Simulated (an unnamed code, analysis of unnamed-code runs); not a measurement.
# The complex O_C-V_Si (Si site 1) basal in SiC (P6_3mc) at charge 0, part 2 of 2

How does the lattice of SiC (P6_3mc) respond to O_C-V_Si (Si site 1) basal at charge 0, and which states lie at the filling edge? The model is a cell of 96 host atoms with 1 site emptied and 1 O put on a site of the host.

unnamed code; plane-wave PAW DFT, PBE; relaxation and single points of a defect supercell.

So far: The starting structure; Relaxing the atoms, PBE.

## Step 3: Levels and charges at this geometry

Level of this step: plane-wave PAW DFT, PBE; single point of a neutral defect supercell on the structure relaxed with PBE (unnamed code).

This run also reports how far each state near the gap is spread, and the spin density at the nuclei.

Input file q0_M2.point/input.yaml:

```yaml
crystal:
  checkpoint: "../q0_M2.relax_smeared.run"
  host: checkpoint
basis:
  ecutwfc: 420
  xc_grid: 2
hamiltonian:
  xc: pbe
kpoints:
  mp_grid: { grid: [1, 1, 1] }
magnetization:
  spin_polarized: true
  initial_magnetization: 2
  spin_locking: { lock_magnetization: hard }
scf:
  occupations: { method: fermi_dirac, width: 0.01 }
  max_iter: 80
output:
  forces: true
  eigenvalues: true
  charged_corrections:
    epsilon: [7.02, 7.02, 7.32]
    static_epsilon: [10.34, 10.34, 11.03]
    defect_position: [0.5, 0.5, 0.49984]
  eigenstates: { localisation: true }
  populations: true
  efg: {}
  band_densities: [{ bands: [v1, v1] }, { bands: [c1, c1] }]
  write_density: true
  write_potential: true
  volumetric_format: npy
  elf: true
checkpoint:
  read: "../q0_M2.relax_smeared.run"
  write: "../q0_M2.point.run"
  compress: false
  write_wavefunctions: false
  write_every: 100000
```

Command:

```sh
dft run input.yaml --threads 4 --pin off --max-ram 14131MiB --backend cpu --events-out ev --progress --plain --runs-dir out
```

Numbers of over 12 decimals in the logs are rounded to 6 here.

The log of the run:

```text
[...]
Warning: the atoms were moved onto the symmetric positions of the space group found under crystal.symmetry.tolerance 1.0e-5 (fractional; [...]
Warning: checkpoint.read: the run can stay near the saved state's solution: 95 site(s) moved relative to the saved geometry (max |Δs| = 9.285e-6 fractional); [...]
crystal.checkpoint: the structure is that of <dir>, a `relax` run, at its step 6: its result, under pbe at a charge of 0 e; 95 atoms read, 0 with a starting moment; crystal.structure_sha256 for this input is
[...]
Crystal: 95 atoms, lattice volume = 1007.781 Å³
Basis set: ecut = 420 eV, 19671 PW (Γ), exchange–correlation on 144×144×144 points (8 copies of the dense FFT grid, shifted against one another)
Bands: 287, of which v1, the nominal top of the filled ones, is band 191 counted from 1 (190 counted from 0)
Symmetry: 2 space group operations
[...]
k-points: 1
[...]
Starting moments: Σ|m| = 2 μB on 95 of 95 sites; this step starts from the density that it was given
[...]
iter 1 solved again at ethr=1.25e-7 eV; its pass at ethr=3.10e-3 eV (dr2=4.79e-4 eV) is discarded
SCF iter   1: F=—  HF=-42258.911162 eV  |F-HF|=—  |Δ(HF+E_count)|=         —  Δρ=1.36e-6 (↑1.35e-6 ↓1.36e-6)  dr2=1.08e-8  dr2_m=1.40e-8  M=2.000 μB ∫|m|=2.182 μB  β_m=0.30  ethr=1.25e-7  ⟨swp⟩=7.0  Hψ=4972  notcnv=0
eigensolver tolerance schedule: the retry pair's looser diagonalisation over-reported the residual by 44155.41 of it (diagonalisation noise at an unbounded share of the residual, at the tolerance the schedule requests for it); [...]
[...]
SCF iter   2: F=—  HF=-42258.912079 eV  |F-HF|=—  |Δ(HF+E_count)|=   9.17e-4  Δρ=9.15e-7 (↑9.00e-7 ↓9.15e-7)  dr2=3.63e-9  dr2_m=6.92e-9  M=2.000 μB ∫|m|=2.182 μB  β_m=0.45  ethr=2.84e-12  ⟨swp⟩=9.5  Hψ=4359  notcnv=0
[...]
SCF iter   4: F=-42258.912079 eV  HF=-42258.912079 eV  |F-HF|=0.00e0  |Δ(HF+E_count)|=   3.50e-9  Δρ=7.28e-8 (↑7.28e-8 ↓6.76e-8)  dr2=2.33e-10  dr2_m=4.03e-12  M=2.000 μB ∫|m|=2.182 μB  ethr=1.00e-12  ⟨swp⟩=6.5  Hψ=2493  notcnv=0
SCF 1 converged in 4 iterations: F = -42258.912079 eV  dr2 = 2.33e-10
[...]
SCF converged after 4 iterations
Magnetization: 2.0000 μB (192.0000 up, 190.0000 down)
Absolute magnetization: 2.1850 μB (∫|ρ↑−ρ↓|, with the PAW one-centre terms)
[...]
Per-site moments (μB) at R_I (Å): [(0.000513553, 0.774463), (-0.000682239, 0.754505), (-0.000682239, 0.754505), [... 92 left out ...]
Free energy (F): -42258.912079 eV
[...]
Internal energy: -42258.912079 eV  (E = F + TS)
E sigma→0 (E₀):  -42258.912079 eV
Fermi energy:    10.010064 (↑ 10.431679, ↓ 9.894908) eV
[...]
--- Forces (eV/Å), atoms counted from 1 ---
  atom   1  Si    -0.00000000     0.00037012     0.00008796
  atom   2  Si    -0.00054464    -0.00048311     0.00136757
  [... 24 atoms left out ...]
  atom  27  Si    -0.00013081     0.00022398     0.00104570
  [... 2 atoms left out ...]
  atom  30  Si    -0.00024187     0.00012578    -0.00064328
  [... 14 atoms left out ...]
  atom  45  C      0.00056740     0.00004924     0.00008462
  [... 4 atoms left out ...]
  atom  50  Si     0.00013081     0.00022398     0.00104570
  [... 1 atom left out ...]
  atom  52  Si     0.00024187     0.00012578    -0.00064328
  [... 14 atoms left out ...]
  atom  67  C     -0.00056740     0.00004924     0.00008462
  [... 10 atoms left out ...]
  atom  78  Si     0.00058779    -0.00000339    -0.00006438
  atom  79  Si    -0.00058779    -0.00000339    -0.00006438
  [... 7 atoms left out ...]
  atom  87  C     -0.00000000     0.00042830     0.00052735
  [... 3 atoms left out ...]
  atom  91  O     -0.00000000     0.00072799    -0.00344139
  [... 4 atoms left out ...]
  max |Σ_I F_I| component: 1.52e-5 eV/Å
--- PAW observables at the nuclei: V_zz in 10²¹ V/m², potentials from the cell's mean, atoms counted from 1 ---
  [... 52 lines on atoms farther from the defect left out ...]
  atom  27  Si V_zz =    -2.220013   η = 0.1726   by run symmetry: allowed
            electrostatic potential = -1361.879631 V   contact ρ = 12806.794931 e/Å³   contact ρ_s (e/Å³): all electrons -0.099520, valence -0.097365
  [... 4 lines on atoms farther from the defect left out ...]
  atom  30  Si V_zz =    -1.639491   η = 0.2400   by run symmetry: allowed
[...]
atom  45  C  V_zz =    +2.131589   η = 0.2194   by run symmetry: allowed
[...]
atom  50  Si V_zz =    -2.220013   η = 0.1726   by run symmetry: allowed
[...]
atom  52  Si V_zz =    -1.639491   η = 0.2400   by run symmetry: allowed
[...]
atom  67  C  V_zz =    +2.131589   η = 0.2194   by run symmetry: allowed
[...]
atom  78  Si V_zz =    -2.241418   η = 0.2669   by run symmetry: allowed
[...]
atom  79  Si V_zz =    -2.241418   η = 0.2669   by run symmetry: allowed
[...]
atom  87  C  V_zz =    +1.963219   η = 0.0701   by run symmetry: allowed
[...]
atom  91  O  V_zz =   -11.206661   η = 0.0436   by run symmetry: allowed
[...]
--- Band table (eV) ---
[...]
--- Löwdin populations: 95 sites ---
  site symbol       q [e]    m [muB]
     0     Si      2.9348     0.0001
     1     Si      2.9244    -0.0137
  [... 24 atoms left out ...]
    26     Si      2.9287    -0.0103
  [... 2 atoms left out ...]
    29     Si      2.9469    -0.0082
  [... 14 atoms left out ...]
    44      C      4.8652     0.5547
  [... 4 atoms left out ...]
    49     Si      2.9287    -0.0103
  [... 1 atom left out ...]
    51     Si      2.9469    -0.0082
  [... 14 atoms left out ...]
    66      C      4.8652     0.5547
  [... 10 atoms left out ...]
    77     Si      2.9393    -0.0079
    78     Si      2.9393    -0.0079
  [... 7 atoms left out ...]
    86      C      4.8768     0.5196
  [... 3 atoms left out ...]
    90      O      6.6764     0.0008
  [... 4 atoms left out ...]
  spilling = 0.009986 (of n_electrons = 382.000000)
--- Band densities, each state counted as filled ---
  window                                       electrons  max residual (eV)  cut levels
  bands: [v1, v1]                    1.000000 + 1.000000             9.1e-5           0
  bands: [c1, c1]                    1.000000 + 1.000000             1.4e-4           0
```

Wall time 37 s (4 threads of Arm Neoverse V1, shared host); peak memory 1.8 GiB.

Reading the cycles: dr2 is the Hartree energy of the density residual (eV), the measure of convergence; HF is the Harris–Foulkes estimate of the energy, which meets the free energy F at convergence.

From eigenstates.tsv, first k-point; energies on the run's zero. The participation number counts the atoms that a state is spread over, of 95; bands count from 0.

```csv
spin,band,energy (eV),occupation,participation,largest share on,share
down,184,8.488,1.00,40.0,C14,0.04
down,185,8.523,1.00,55.7,C87,0.04
down,186,8.972,1.00,65.0,C20,0.03
down,187,9.046,1.00,59.2,C93,0.03
down,188,9.065,1.00,56.7,C87,0.04
down,189,9.342,1.00,14.2,C87,0.15
down,190,10.452,0.00,5.6,C45,0.29
down,191,10.460,0.00,5.8,C87,0.38
down,192,11.299,0.00,59.0,Si76,0.06
down,193,11.403,0.00,64.1,Si73,0.04
down,194,11.406,0.00,72.5,Si28,0.02
up,186,8.679,1.00,26.9,C87,0.10
up,187,8.911,1.00,58.9,C87,0.05
up,188,9.001,1.00,54.5,C47,0.03
up,189,9.111,1.00,67.7,C87,0.02
up,190,9.544,1.00,6.7,C45,0.26
up,191,9.571,1.00,6.7,C87,0.35
up,192,11.291,0.00,59.8,Si76,0.06
up,193,11.393,0.00,66.3,Si73,0.03
up,194,11.401,0.00,72.1,Si28,0.02
up,195,11.529,0.00,85.3,Si31,0.02
up,196,11.630,0.00,70.6,Si33,0.03
```

Under PBE at the zone centre alone, the highest filled state is spin up, spread over 7 of 95 atoms, and the lowest empty one, 0.88 eV above it, is spin down, spread over 6 of 95 atoms.

Valence electrons by atom (Löwdin), nearest atoms first, with the excess over far atoms of the same element, which can also hold differences between inequivalent host sites (the log counts sites from 0):

```csv
atom,distance from the centre (Å),electrons,excess
C87,2.06,4.877,-0.100
C45,2.08,4.865,-0.111
C67,2.08,4.865,-0.111
O91,2.20,6.676,-
Si78,3.07,2.939,-0.006
Si79,3.07,2.939,-0.006
Si27,3.08,2.929,-0.016
Si50,3.08,2.929,-0.016
```

The largest moments in the atoms' spheres: C45 0.29, C67 0.29, C87 0.27, C68 0.03, C44 0.03, C24 0.02 μB.

Contact couplings A = (2/3) μ0 ge μB gN μN ρs / (2S h), for each element's most abundant magnetic isotope:

```
atom  isotope  distance from the centre (Å)  contact spin density (e/Å³)  A (MHz)
 C87      13C                          2.06                        0.589     49.1
 C45      13C                          2.08                        0.533     44.4
 C67      13C                          2.08                        0.533     44.4
 Si2     29Si                          3.09                       -0.155     10.2
 Si3     29Si                          3.09                       -0.155     10.2
 Si9     29Si                          3.10                       -0.148      9.7
 C93      13C                          4.80                        0.108      9.0
 C94      13C                          4.80                        0.108      9.0
Si30     29Si                          3.08                       -0.128      8.4
Si52     29Si                          3.08                       -0.128      8.4
```

Spin density in the ac plane at fractional y = 0.500, through the centre, with atoms of Si and C within 0.45 Å of it.

Ten even steps from '_' (0.00 e/Å³) to '@' (0.47 e/Å³), each cell a mean:
```
____________________________________________________________
____________________________________________________________
____________________________________________________________
____________________________________________________________
____________________________......__________________________
__________________________..--++::__________________________
____________________________::++..__________________________
__________________________..**@@--__________________________
__________________________..==**--..________________________
____________________________......__________________________
____________________________________________________________
____________________::..____________________________________
______________......%%++::__________________________________
____________..--**++%%**::__________________________________
______________::==::..::..__________________________________
______________....__________________________________________
____________________________________________________________
____________________________________________________________
____________________________________________________________
____________________________________________________________
____________________________________________________________
____________________________________________________________
____________________________________________________________
____________________________________________________________
```
Columns run along a (10.7 Å), rows up along c (10.1 Å). Atoms in or near the plane, at fractional coordinates: Si at (0.00, 0.50), Si at (0.33, 0.25), Si at (0.17, 0.75), Si at (0.00, 0.00), C at (0.00, 0.19), C at (0.00, 0.69), C at (0.32, 0.43), C at (0.17, 0.94), Si at (0.83, 0.25), Si at (0.66, 0.75), Si at (0.50, 0.00), C at (0.50, 0.19), C at (0.50, 0.70), C at (0.83, 0.44) and more.

Valence density in the ac plane at fractional y = 0.500, through the centre, with atoms of Si and C within 0.45 Å of it. It is the smooth field of the valence electrons, not physical close to the nuclei.

Ten even steps from '0' (0.0 e/Å³) to '9' (1.8 e/Å³), each cell a mean:
```
024688731000111024689731000111
123699731000011113699731000011
011368520000000011367520000000
001244310000000001234310000000
111122110000011111222110000001
433200110000135543200110000123
875310110000259985310110000248
984211110000148874211110000259
852100000000013421100000000137
431000000000000000000000000024
211000000000000000000000111112
011000012321000000000012343220
011000126873100000000025887431
111000137995100000000025997421
000000025884100000000013785210
000000013542100000000002443100
100000011221111110000001222111
431000011001234432000011001233
863100011102468973100011102468
973100001111369973100001112369
852000000000136752000000001137
431000000000023431000000000124
221111000000011211111000000012
012333310000110012334310000110
```
Columns run along a (10.7 Å), rows up along c (10.1 Å). Atoms in or near the plane, at fractional coordinates: Si at (0.00, 0.50), Si at (0.33, 0.25), Si at (0.17, 0.75), Si at (0.00, 0.00), C at (0.00, 0.19), C at (0.00, 0.69), C at (0.32, 0.43), C at (0.17, 0.94), Si at (0.83, 0.25), Si at (0.66, 0.75), Si at (0.50, 0.00), C at (0.50, 0.19), C at (0.50, 0.70), C at (0.83, 0.44) and more.

Electrostatic potential energy in the ac plane at fractional y = 0.500, through the centre, with atoms of Si and C within 0.45 Å of it. With pseudopotentials it is smooth inside the atoms' cores, unlike the true potential.

Ten even steps from '_' (-57 eV) to '@' (15 eV), each cell a mean:
```
..--**##::..++%%@@@@@@@@%%++..__--**##--..==%%@@@@@@@@%%++..
++##%%**..__--%%@@@@@@@@@@%%**++**%%**..__--%%@@@@@@@@@@%%**
%%@@@@%%++==##@@@@@@@@@@@@@@%%%%@@@@%%**==##@@@@@@@@@@@@@@%%
@@@@@@%%####%%@@@@@@@@@@@@@@@@@@@@@@%%%%##%%@@@@@@@@@@@@@@@@
@@@@%%**==--++##@@@@@@@@@@@@@@@@@@%%**==--++##@@@@@@@@@@@@@@
##%%%%==..__::**%%@@@@@@@@%%**++####==____::**%%@@@@@@@@@@%%
..++##++..__--**%%@@@@@@@@**..__==##++..__--##%%@@@@@@@@##--
__--%%##**++**%%@@@@@@@@@@##::__==%%##++++**%%@@@@@@@@@@**..
==##@@@@%%%%@@@@@@@@@@@@@@@@%%##%%@@@@%%%%@@@@@@@@@@@@@@%%++
##%%@@@@@@@@@@@@@@@@@@@@@@@@@@@@@@@@@@@@@@@@@@@@@@@@@@@@%%##
--++##@@@@@@@@@@@@@@@@@@@@@@@@@@@@@@@@@@@@@@@@@@@@@@@@%%**==
__::**%%@@@@@@@@%%%%%%@@@@@@@@@@@@@@@@@@@@@@@@@@%%##%%%%==__
..--##%%@@@@@@%%**::--##@@@@@@@@@@@@@@@@@@@@@@##::..++##++..
++**%%@@@@@@@@%%--____**@@@@@@@@@@@@@@@@@@@@@@**____==%%##**
%%@@@@@@@@@@@@@@**==++%%@@@@@@@@@@@@@@@@@@@@@@%%++==##@@@@%%
@@@@@@@@@@@@@@@@%%####%%@@@@@@@@@@@@@@@@@@@@@@%%%%##%%@@@@@@
@@@@@@@@@@@@@@%%**----++##@@@@@@@@@@@@@@@@@@%%**==--++##@@@@
##%%@@@@@@@@@@%%==____::**%%%%##%%@@@@@@@@@@%%==____::**%%%%
..++%%@@@@@@@@%%++::..--####::..==%%@@@@@@@@%%++....--**##--
__--%%@@@@@@@@@@%%**++##%%##..__--%%@@@@@@@@@@##**++**%%**..
==##@@@@@@@@@@@@@@%%%%@@@@%%**++##@@@@@@@@@@@@@@%%%%%%@@%%++
##%%@@@@@@@@@@@@@@@@@@@@@@%%%%##%%@@@@@@@@@@@@@@@@@@@@@@%%##
--++##@@@@@@@@@@@@@@@@@@%%**==--++##@@@@@@@@@@@@@@@@@@%%**==
__::**%%%%%%%%@@@@@@@@@@%%==____::**%%%%##%%@@@@@@@@@@%%==__
```
Columns run along a (10.7 Å; values clipped at the 3rd and 97th percentile), rows up along c (10.1 Å). Atoms in or near the plane, at fractional coordinates: Si at (0.00, 0.50), Si at (0.33, 0.25), Si at (0.17, 0.75), Si at (0.00, 0.00), C at (0.00, 0.19), C at (0.00, 0.69), C at (0.32, 0.43), C at (0.17, 0.94), Si at (0.83, 0.25), Si at (0.66, 0.75), Si at (0.50, 0.00), C at (0.50, 0.19), C at (0.50, 0.70), C at (0.83, 0.44) and more.

From the caveats of place-levels on the PBE run of this state at the zone centre alone, each cut to its opening words:

- charge 0 (2 μB): its only k-point is the zone centre, where a defect's energies can be off by tenths of an eV or more
- charge 0 (2 μB): the far atoms show a dipole or second moment of the defect's charge, for which the correction takes or leaves out 0.054 eV: further moments aren't read, and [...]
- charge 0 (2 μB): flagged: stability check not made

## Step 4: Results

```yaml
charge: 0
total_moment: 2.00 μB, locked in the input
energy_gained_in_the_first_finished_relaxation_of_this_state_as_set_up: 4.01 eV, from the randomly displaced start
largest_displacement_from_the_ideal_sites: 0.31 Å
atoms_nearest_to_the_centre: C 2.06, C 2.08, C 2.08, O 2.20, Si 3.07, Si 3.07, Si 3.08, Si 3.08, Si 3.08, Si 3.08, Si 3.09, Si 3.09, Si 3.10, C 3.12 Å
highest_filled_state_at_the_first_k_point: spin up, spread over 7 of 95 atoms
lowest_empty_state_at_the_first_k_point: 0.88 eV above it, spin down, spread over 6 of 95 atoms
largest_contact_hyperfine_coupling: 49 MHz (13C, C87)
```

**Reading.** At charge 0 the cell relaxes by 4.01 eV from its start (a figure that depends in part on that start) in its first finished relaxation; after the last one (PBE) atoms stand up to 0.31 Å from the ideal sites; at the first k-point the highest filled state is spread over 7 of 95 atoms and the lowest empty one lies 0.88 eV above it. place-levels (PBE) holds charge 0 at 2 μB, and puts (0/−1) at 1.51 eV above the valence top, with a gap of 2.22 eV. The energy fell by 4.011 eV from the randomly displaced start; against the sites as typed, O91 ends farthest off, by 0.31 Å. Keep in mind: sampling at the zone centre alone can move energies of charged and open-shell states by tenths of an eV or more in cells of this size; PBE makes the gap too small and tends to spread out bound carriers.

[Logs are printed without paths, hosts, clocks, repeated set-up lines and the standing remarks that a program may print on its own settings, such as how far it seeks lower states.]

[Hosts, paths, dates, database ids (printed as entryN), source tags and the programs' standing remarks are cut or masked in the printed files.]

[A defect's name tells the site on which it was built; relaxed atoms can leave that site.]

[For some hosts the program warned that the k-mesh of the response run may be too coarse for force constants and the static dielectric constant; such warnings are not shown here.]
